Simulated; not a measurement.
# Se_N in Al3GaN4 (Pm): charge-transition levels and formation energies

Charge states of Se_N in Al3GaN4 (Pm), set against the band edges. Model: a cell of 32 host atoms with 1 N taken out and 1 Se put in.

Main program and level: unnamed code; place-levels on r2SCAN runs: charge-transition levels and formation energies with image-charge correction and potential alignment at the atomic sites; PAW set soft_1.

### 1. The structure

The cell holds 32 atoms: 12 Al, 4 Ga, 15 N and 1 Se. Cell: a = 8.028 Å, b = 8.024 Å, c = 8.028 Å, α = 102.2°, β = 134.2°, γ = 95.2°. It derives from Al3GaN4 (space group Pm). Nearest the centre at fractional (0.663, 0.475, 0.812): Se31 at 0.00 Å, Al3 at 1.89 Å, Al1 at 1.89 Å, Al12 at 1.90 Å, Ga16 at 1.94 Å, N27 at 3.05 Å, N25 at 3.05 Å, N20 at 3.07 Å.

Known beforehand: the electronic dielectric constant, (4.98, 4.78, 4.79), and the static one, (9.91, 8.59, 8.63), computed on the host (DFPT, PBEsol, on the r2SCAN cell), and a cell off the functional's own equilibrium shifts the ionic part.

The cell's shortest repeat is 6.2 Å.

### 2. What was run first

Levels follow from differences of total energies between charge states, each relaxed by itself.

Random displacements of about 0.08 Å break the site symmetry at the start, so that the relaxation can reach a distorted minimum if there is one. Forces are taken on a 2×2×2 shifted mesh. The cell holds 1 electron fewer than the neutral one, with a uniform background that keeps it neutral on the whole.

The sampling was tested on the host first: at the k-points planned (1x1x1 shifted 0.25 0.25 0.25) its energy lies -0.094 eV an atom from the dense-mesh value, a large miss, so this sampling is coarse for the host.

One of the inputs; charge, spin and start change from state to state.

qp1.relax/input.yaml

```yaml
crystal:
  lattice:
    - [-5.04122514, 3.12487158, 5.41018684]
    - [5.03464846, -3.12487158, 5.41031311]
    - [5.04122514, 3.12487158, -5.41018684]
  atoms:
    - { symbol: Al, position: [0.33362917, 0.33372979, 0.50010062] }
    - { symbol: Al, position: [0.33362917, 0.83372979, 0.00010062] }
    - { symbol: Al, position: [0.83362917, 0.33372979, 0.00010062] }
    - { symbol: Al, position: [0.83362917, 0.83372979, 0.50010062] }
    - { symbol: Al, position: [0.16745423, 0.4177931, 0.75033886] }
    - { symbol: Al, position: [0.16745423, 0.9177931, 0.25033886] }
    - { symbol: Al, position: [0.66745423, 0.4177931, 0.25033886] }
    - { symbol: Al, position: [0.66745423, 0.9177931, 0.75033886] }
    - { symbol: Al, position: [0.16581783, 0.16631332, 0.0004955] }
    - { symbol: Al, position: [0.16581783, 0.66631332, 0.5004955] }
    - { symbol: Al, position: [0.66581783, 0.16631332, 0.5004955] }
    - { symbol: Al, position: [0.66581783, 0.66631332, 0.0004955] }
    - { symbol: Ga, position: [0.33310838, 0.08287302, 0.74976464] }
    - { symbol: Ga, position: [0.33310838, 0.58287302, 0.24976464] }
    - { symbol: Ga, position: [0.83310838, 0.08287302, 0.24976464] }
    - { symbol: Ga, position: [0.83310838, 0.58287302, 0.74976464] }
    - { symbol: "N", position: [0.33315521, 0.38851059, 0.05535538] }
    - { symbol: "N", position: [0.33315521, 0.88851059, 0.55535538] }
    - { symbol: "N", position: [0.83315521, 0.38851059, 0.55535538] }
    - { symbol: "N", position: [0.83315521, 0.88851059, 0.05535538] }
    - { symbol: "N", position: [0.33356527, 0.14489514, 0.31132988] }
    - { symbol: "N", position: [0.33356527, 0.64489514, 0.81132988] }
    - { symbol: "N", position: [0.83356527, 0.14489514, 0.81132988] }
    - { symbol: "N", position: [0.83356527, 0.64489514, 0.31132988] }
    - { symbol: "N", position: [0.17034462, 0.23305709, 0.56271247] }
    - { symbol: "N", position: [0.17034462, 0.73305709, 0.06271247] }
    - { symbol: "N", position: [0.67034462, 0.23305709, 0.06271247] }
    - { symbol: "N", position: [0.67034462, 0.73305709, 0.56271247] }
    - { symbol: "N", position: [0.16292579, 0.47462795, 0.31170215] }
    - { symbol: "N", position: [0.16292579, 0.97462795, 0.81170215] }
    - { symbol: Se, position: [0.66292579, 0.47462795, 0.81170215] }
    - { symbol: "N", position: [0.66292579, 0.97462795, 0.31170215] }
  host:
    repeats: [1, 1, 1]
    atoms:
      - { symbol: Al, position: [0.33362917, 0.33372979, 0.50010062] }
      - { symbol: Al, position: [0.33362917, 0.83372979, 0.00010062] }
      # ... 30 more atoms of the perfect host
total_charge: 1
basis:
  ecutwfc: 500
  xc_grid: 2
hamiltonian:
  xc: r2scan
  pseudopotentials: { kind: paw, paw: { folder: soft_1 } }
kpoints:
  mp_grid: { grid: [2, 2, 2], shift: [0.5, 0.5, 0.5] }
scf:
  occupations: { method: fixed }
  max_iter: 100
output:
  forces: true
  charged_corrections:
    epsilon: [4.98, 4.78, 4.79]
    static_epsilon: [9.91, 8.59, 8.63]
    defect_position: [0.662926, 0.474628, 0.811702]
relax:
  f_tol: 0.02
  max_steps: 80
  random_displacement: { amplitude: 0.08, seed: 1807 }
checkpoint:
  write: "../qp1.relax.run"
  compress: false
  write_wavefunctions: true
  write_every: 100000
```

Run with:

```sh
> dft run input.yaml --threads 4 --pin off --max-ram 15073MiB --backend cpu --events-out ev --progress --plain --runs-dir out
```

The run of this state that the levels use, under r2SCAN:

qp1.point/input.yaml

```yaml
crystal:
  checkpoint: "../qp1.relax.run"
  host: checkpoint
total_charge: 1
basis:
  ecutwfc: 500
  xc_grid: 2
hamiltonian:
  xc: r2scan
  pseudopotentials: { kind: paw, paw: { folder: soft_1 } }
kpoints:
  mp_grid: { grid: [2, 2, 2], shift: [0.5, 0.5, 0.5] }
scf:
  occupations: { method: fixed }
  max_iter: 100
output:
  forces: true
  eigenvalues: true
  charged_corrections:
    epsilon: [4.98, 4.78, 4.79]
    static_epsilon: [9.91, 8.59, 8.63]
    defect_position: [0.662926, 0.474628, 0.811702]
  eigenstates: { localisation: true }
  populations: true
  band_densities: [{ bands: [v1, v1] }, { bands: [c1, c1] }]
  write_density: true
  write_potential: true
  volumetric_format: npy
checkpoint:
  read: "../qp1.relax.run"
  write: "../qp1.point.run"
  compress: false
  write_wavefunctions: false
  write_every: 100000
```

Relaxations under r2SCAN at a 2×2×2 shifted mesh; times on 4 threads of Intel Xeon Platinum 8488C (Sapphire Rapids), shared host:

| charge | moment (μB) | occupations | outcome | steps | largest displacement against the far atoms (Å) | time |
| --- | --- | --- | --- | --- | --- | --- |
| 0 | 1 | fixed | converged | 9 | 0.44 | 2 min |
| +1 | 0 | fixed | converged | 7 | 0.48 | 42 s |

Single points under r2SCAN at a 2×2×2 shifted mesh; times on 4 threads of Intel Xeon Platinum 8488C (Sapphire Rapids), shared host:

| charge | moment (μB) | occupations | outcome | time |
| --- | --- | --- | --- | --- |
| 0 | 1 | fixed | converged | 16 s |
| +1 | 0 | fixed | converged | 8 s |

Distances (Å) from Se31 to the nearest atoms after relaxation with r2SCAN:

| charge | moment (μB) | 1. | 2. | 3. | 4. | 5. | 6. |
| --- | --- | --- | --- | --- | --- | --- | --- |
| 0 | 1 | Ga 2.28 | Al 2.30 | Al 2.30 | Al 2.31 | N 3.06 | N 3.06 |
| +1 | 0 | Al 2.24 | Al 2.24 | Ga 2.27 | Al 2.30 | N 3.06 | N 3.13 |

### 3. Placing the levels, r2SCAN, a 2×2×2 shifted mesh

A charged cell interacts with its images and the background, and its potential has another zero than the host's. place-levels removes the first by a point-charge model, screened by the static dielectric constant since the ions have relaxed around the charge, and the second by comparing potentials at atoms far from the defect.

The host is a run of the defect-free crystal in the same cutoffs, grids and k-points, so that basis and sampling errors cancel in part in the differences. Its band edges come from a run of the primitive cell that searches the zone for them. Chemical potentials are energies per atom of N (N2 molecule) and Se (trigonal (grey) selenium), run with the same functional and cutoff.

levels.point.yaml

```yaml
host:
  run: host.point.run
  levels_from: { run: edges.point.run }
states: [q0_M1.point.run, qp1.point.run]
geometry_from:
  q0_M1.point.run: q0_M1.relax.run
  qp1.point.run: qp1.relax.run
  host.point.run: host.relax.run
chemical_potentials:
  "N":
    energy: -384.814403
    dataset: "<sha256 of the dataset>"
  Se:
    energy: -5478.140172
    dataset: "<sha256 of the dataset>"
epsilon: [4.98, 4.78, 4.79]
static_epsilon: [9.91, 8.59, 8.63]
vertical:
  - { from: qp1.point.run, to: qp1.point_neutral.run }
```

Run with:

```sh
> dft place-levels levels.point.yaml -- --threads 4 --pin off --max-ram 15073MiB
```

Numbers of over 12 decimals in the logs are rounded to 6 here.

Log:

```text
[... repeated set-up lines and file paths are left out, and long positions are rounded to six places ...]
(+1/0) 3.903 eV above the valence edge, 0.241 eV under the conduction edge
formation energy of charge +1: +1.983 eV with the Fermi level at the valence edge
formation energy of charge 0: +5.886 eV with the Fermi level at the valence edge
vertical +1 to 0: no energy, since no alignment is typed
  the change from vertical[0].from (qp1.point.run) to vertical[0].to (qp1.point_neutral.run): by its potential at epsilon [4.98, 4.78, 4.79] it stands at 0.047 0.210 0.216, with an rms radius of about 2.3 Å (1.2 1.6 1.2 Å across the planes of the cell's [...]
  edges by r2scan of host.levels_from (edges.point.run), its mesh sampled to repeats of 27.05 Å (the valence edge +0.070 eV and the conduction edge -0.862 eV from those of the host's own run), gap 4.144 eV; the host is sampled to repeats of 12.50 Å
  the defect's cells are sampled to repeats of 12.50 Å, like sampling
  charge +1: -32946.0765 eV with its correction of +0.869 eV, at epsilon [9.91, 8.59, 8.63], aligned at sites: +0.5449 eV, mean over 20 atomic sites at or beyond 3.12 Å from the defect at [0.6629, 0.4746, 0.8117], with +0.000000 for the charge's moments and [...]
  charge 0: +0.000 eV for its dipole among its images, +0.000 omitted
  of states[1] (qp1.point.run): it parts from the run at its places by a charge that spreads by about 1.2 Å along one vector (0.9 Å or more is wide), by its potential at epsilon [4.98, 4.78, 4.79], taken for that of held ions (one typed too small widens it), [...]
  of states[0] (q0_M1.point.run): its displacements don't fall off away from the defect: farther atoms stand 0.056 Å off the host's places. [...]
  of vertical[0].from (qp1.point.run): its displacements don't fall off away from the defect: farther atoms stand 0.057 Å off the host's places. [...]
  of vertical[0].to (qp1.point_neutral.run): its displacements don't fall off away from the defect: farther atoms stand 0.057 Å off the host's places. [...]
```

Run time: 0.18 s. Hardware: 4 threads of Intel Xeon Platinum 8488C (Sapphire Rapids), shared host.

Under r2SCAN the gap is 4.14 eV, (+1/0) 3.90 eV.

Levels between the charges placed, in eV above the valence top:

|  | gap (eV) | (+1/0) |
| --- | --- | --- |
| r2SCAN | 4.14 | 3.90 |

Corrections by state:

| charge | moment (μB) | image terms and alignment (eV) | band filling (eV) | ε used | over the lowest of its charge, as the program ranks them, band filling apart (eV) |
| --- | --- | --- | --- | --- | --- |
| +1 | 0.0 | 0.869 | - | principal values (8.59, 8.63, 9.91) | 0.000 |
| 0 | 1.0 | 0.000 | - | - | 0.000 |

The charged structures listed were also run neutral, and place-levels reads from each pair, by the potential or the spins, how wide the charge is by which they differ; that can be the carrier of either run.

| charge | rms radius (Å) | spread where it is widest against the cell (Å) | wide from (Å) | reading |
| --- | --- | --- | --- | --- |
| +1 | 2.3 | 1.21 | 0.92 | wide |

The neutral runs of these pairs need not share the spin of the lowest neutral state, and very wide values only mean spread over the cell.

From the program's caveats on the states, each cut to its opening words:

- charge +1: it parts from the run at its places by a charge that spreads by about 1.2 Å along one vector (0.9 Å or more is wide), by its potential at epsilon [4.98, 4.78, [...]
- charge +1: its displacements don't fall off away from the defect: farther atoms stand 0.057 Å off the host's places
- charge 0 (1 μB): its displacements don't fall off away from the defect: farther atoms stand 0.056 Å off the host's places
- charge 0 (1 μB): flagged: stability check not made

Chemical potentials of the elements' reference phases, run alike. Formation energy by charge state (elemental references; gap 4.14 eV):

| charge | at valence top (eV) | at conduction bottom (eV) | correction included (eV) |
| --- | --- | --- | --- |
| +1 | 1.98 | 6.13 | 0.87 |
| 0 | 5.89 | 5.89 | 0.00 |

```tsv
Fermi level (eV)	lowest formation energy (eV)
0.00	1.98
0.38	2.36
0.75	2.74
1.13	3.11
1.51	3.49
1.88	3.86
2.26	4.24
2.64	4.62
3.01	5.00
3.39	5.37
3.77	5.75
4.14	5.89
```

### 4. place-levels, r2SCAN, k-mesh 1x1x1 Gamma

The energy is taken again at the zone centre alone, on the same structure.

qp1.s0/input.yaml

```yaml
crystal:
  checkpoint: "../qp1.relax.run"
  host: checkpoint
total_charge: 1
basis:
  ecutwfc: 500
  xc_grid: 2
hamiltonian:
  xc: r2scan
  pseudopotentials: { kind: paw, paw: { folder: soft_1 } }
kpoints:
  mp_grid: { grid: [1, 1, 1] }
scf:
  occupations: { method: fermi_dirac, width: 0.01 }
  max_iter: 100
output:
  forces: true
  eigenvalues: true
  charged_corrections:
    epsilon: [4.98, 4.78, 4.79]
    static_epsilon: [9.91, 8.59, 8.63]
    defect_position: [0.662926, 0.474628, 0.811702]
checkpoint:
  read: "../qp1.relax.run"
  write: "../qp1.s0.run"
  compress: false
  write_wavefunctions: false
  write_every: 100000
```

Run time: 3.2 s. Hardware: 4 threads; peak memory 0.74 GiB.

levels.s0.yaml

```yaml
host:
  run: host.s0.run
  levels_from: { run: edges.s0.run }
states: [q0_M1.s0.run, qp1.s0.run]
geometry_from:
  q0_M1.s0.run: q0_M1.relax.run
  qp1.s0.run: qp1.relax.run
  host.s0.run: host.relax.run
chemical_potentials:
  "N":
    energy: -384.814403
    dataset: "<sha256 of the dataset>"
  Se:
    energy: -5478.140172
    dataset: "<sha256 of the dataset>"
```

Run with:

```sh
> dft place-levels levels.s0.yaml -- --threads 4 --pin off --max-ram 15073MiB
```

Log:

```text
(+1/0) 3.631 eV above the valence edge, 0.513 eV under the conduction edge
formation energy of charge +1: +2.133 eV with the Fermi level at the valence edge
formation energy of charge 0: +5.764 eV with the Fermi level at the valence edge
  edges by r2scan of host.levels_from (edges.s0.run), its mesh sampled to repeats of 27.05 Å (the valence edge -0.064 eV and the conduction edge -0.038 eV from those of the host's own run), gap 4.144 eV; the host is sampled to repeats of 6.25 Å
[... the lines on each state left out ...]
```

Elapsed: 0.13 s, on 4 threads.

Under r2SCAN the gap is 4.14 eV, (+1/0) 3.63 eV; the stage before (r2SCAN, at other k-points) gave a gap of 4.14 eV and levels within 0.27 eV of these.

### 5. Levels against the band edges, r2SCAN, k-mesh 1x1x1 quarter point

The energy is taken again at one point at (¼, ¼, ¼), on the same structure.

qp1.s1/input.yaml, as its differences from qp1.s0/input.yaml of step 4:

```diff
@@ -11,3 +11,3 @@
 kpoints:
-  mp_grid: { grid: [1, 1, 1] }
+  mp_grid: { grid: [1, 1, 1], shift: [0.25, 0.25, 0.25] }
 scf:
@@ -24,3 +24,3 @@
   read: "../qp1.relax.run"
-  write: "../qp1.s0.run"
+  write: "../qp1.s1.run"
   compress: false
```

It took 4.2 s on 4 threads; peak memory 0.87 GiB.

levels.s1.yaml

```yaml
host:
  run: host.s1.run
  levels_from: { run: edges.s1.run }
states: [q0_M1.s1.run, qp1.s1.run]
geometry_from:
  q0_M1.s1.run: q0_M1.relax.run
  qp1.s1.run: qp1.relax.run
  host.s1.run: host.relax.run
chemical_potentials:
  "N":
    energy: -384.814403
    dataset: "<sha256 of the dataset>"
  Se:
    energy: -5478.140172
    dataset: "<sha256 of the dataset>"
```

Run with:

```sh
> dft place-levels levels.s1.yaml -- --threads 4 --pin off --max-ram 15073MiB
```

Log:

```text
(+1/0) 4.021 eV above the valence edge, 0.123 eV under the conduction edge
formation energy of charge +1: +1.805 eV with the Fermi level at the valence edge
formation energy of charge 0: +5.826 eV with the Fermi level at the valence edge
[...]
[... the lines on each state left out ...]
```

Elapsed: 0.13 s, on 4 threads.

Under r2SCAN the gap is 4.14 eV, (+1/0) 4.02 eV; the stage before (r2SCAN, at other k-points) gave a gap of 4.14 eV and levels within 0.39 eV of these.

(Continued in part 2 of 2.)

[Logs are printed without paths, hosts, clocks, repeated set-up lines and the standing remarks that a program may print on its own settings, such as how far it seeks lower states.]

[Hosts, paths, dates, database ids (printed as entryN), source tags and the programs' standing remarks are cut or masked in the printed files.]

[Where a table of states has a column of steps, it counts the stored structures, which are thinned; the runs took as many ionic steps or more.]

[A defect's name tells the site on which it was built; relaxed atoms can leave that site.]

[For some hosts the program warned that the k-mesh of the response run may be too coarse for force constants and the static dielectric constant; such warnings are not shown here.]
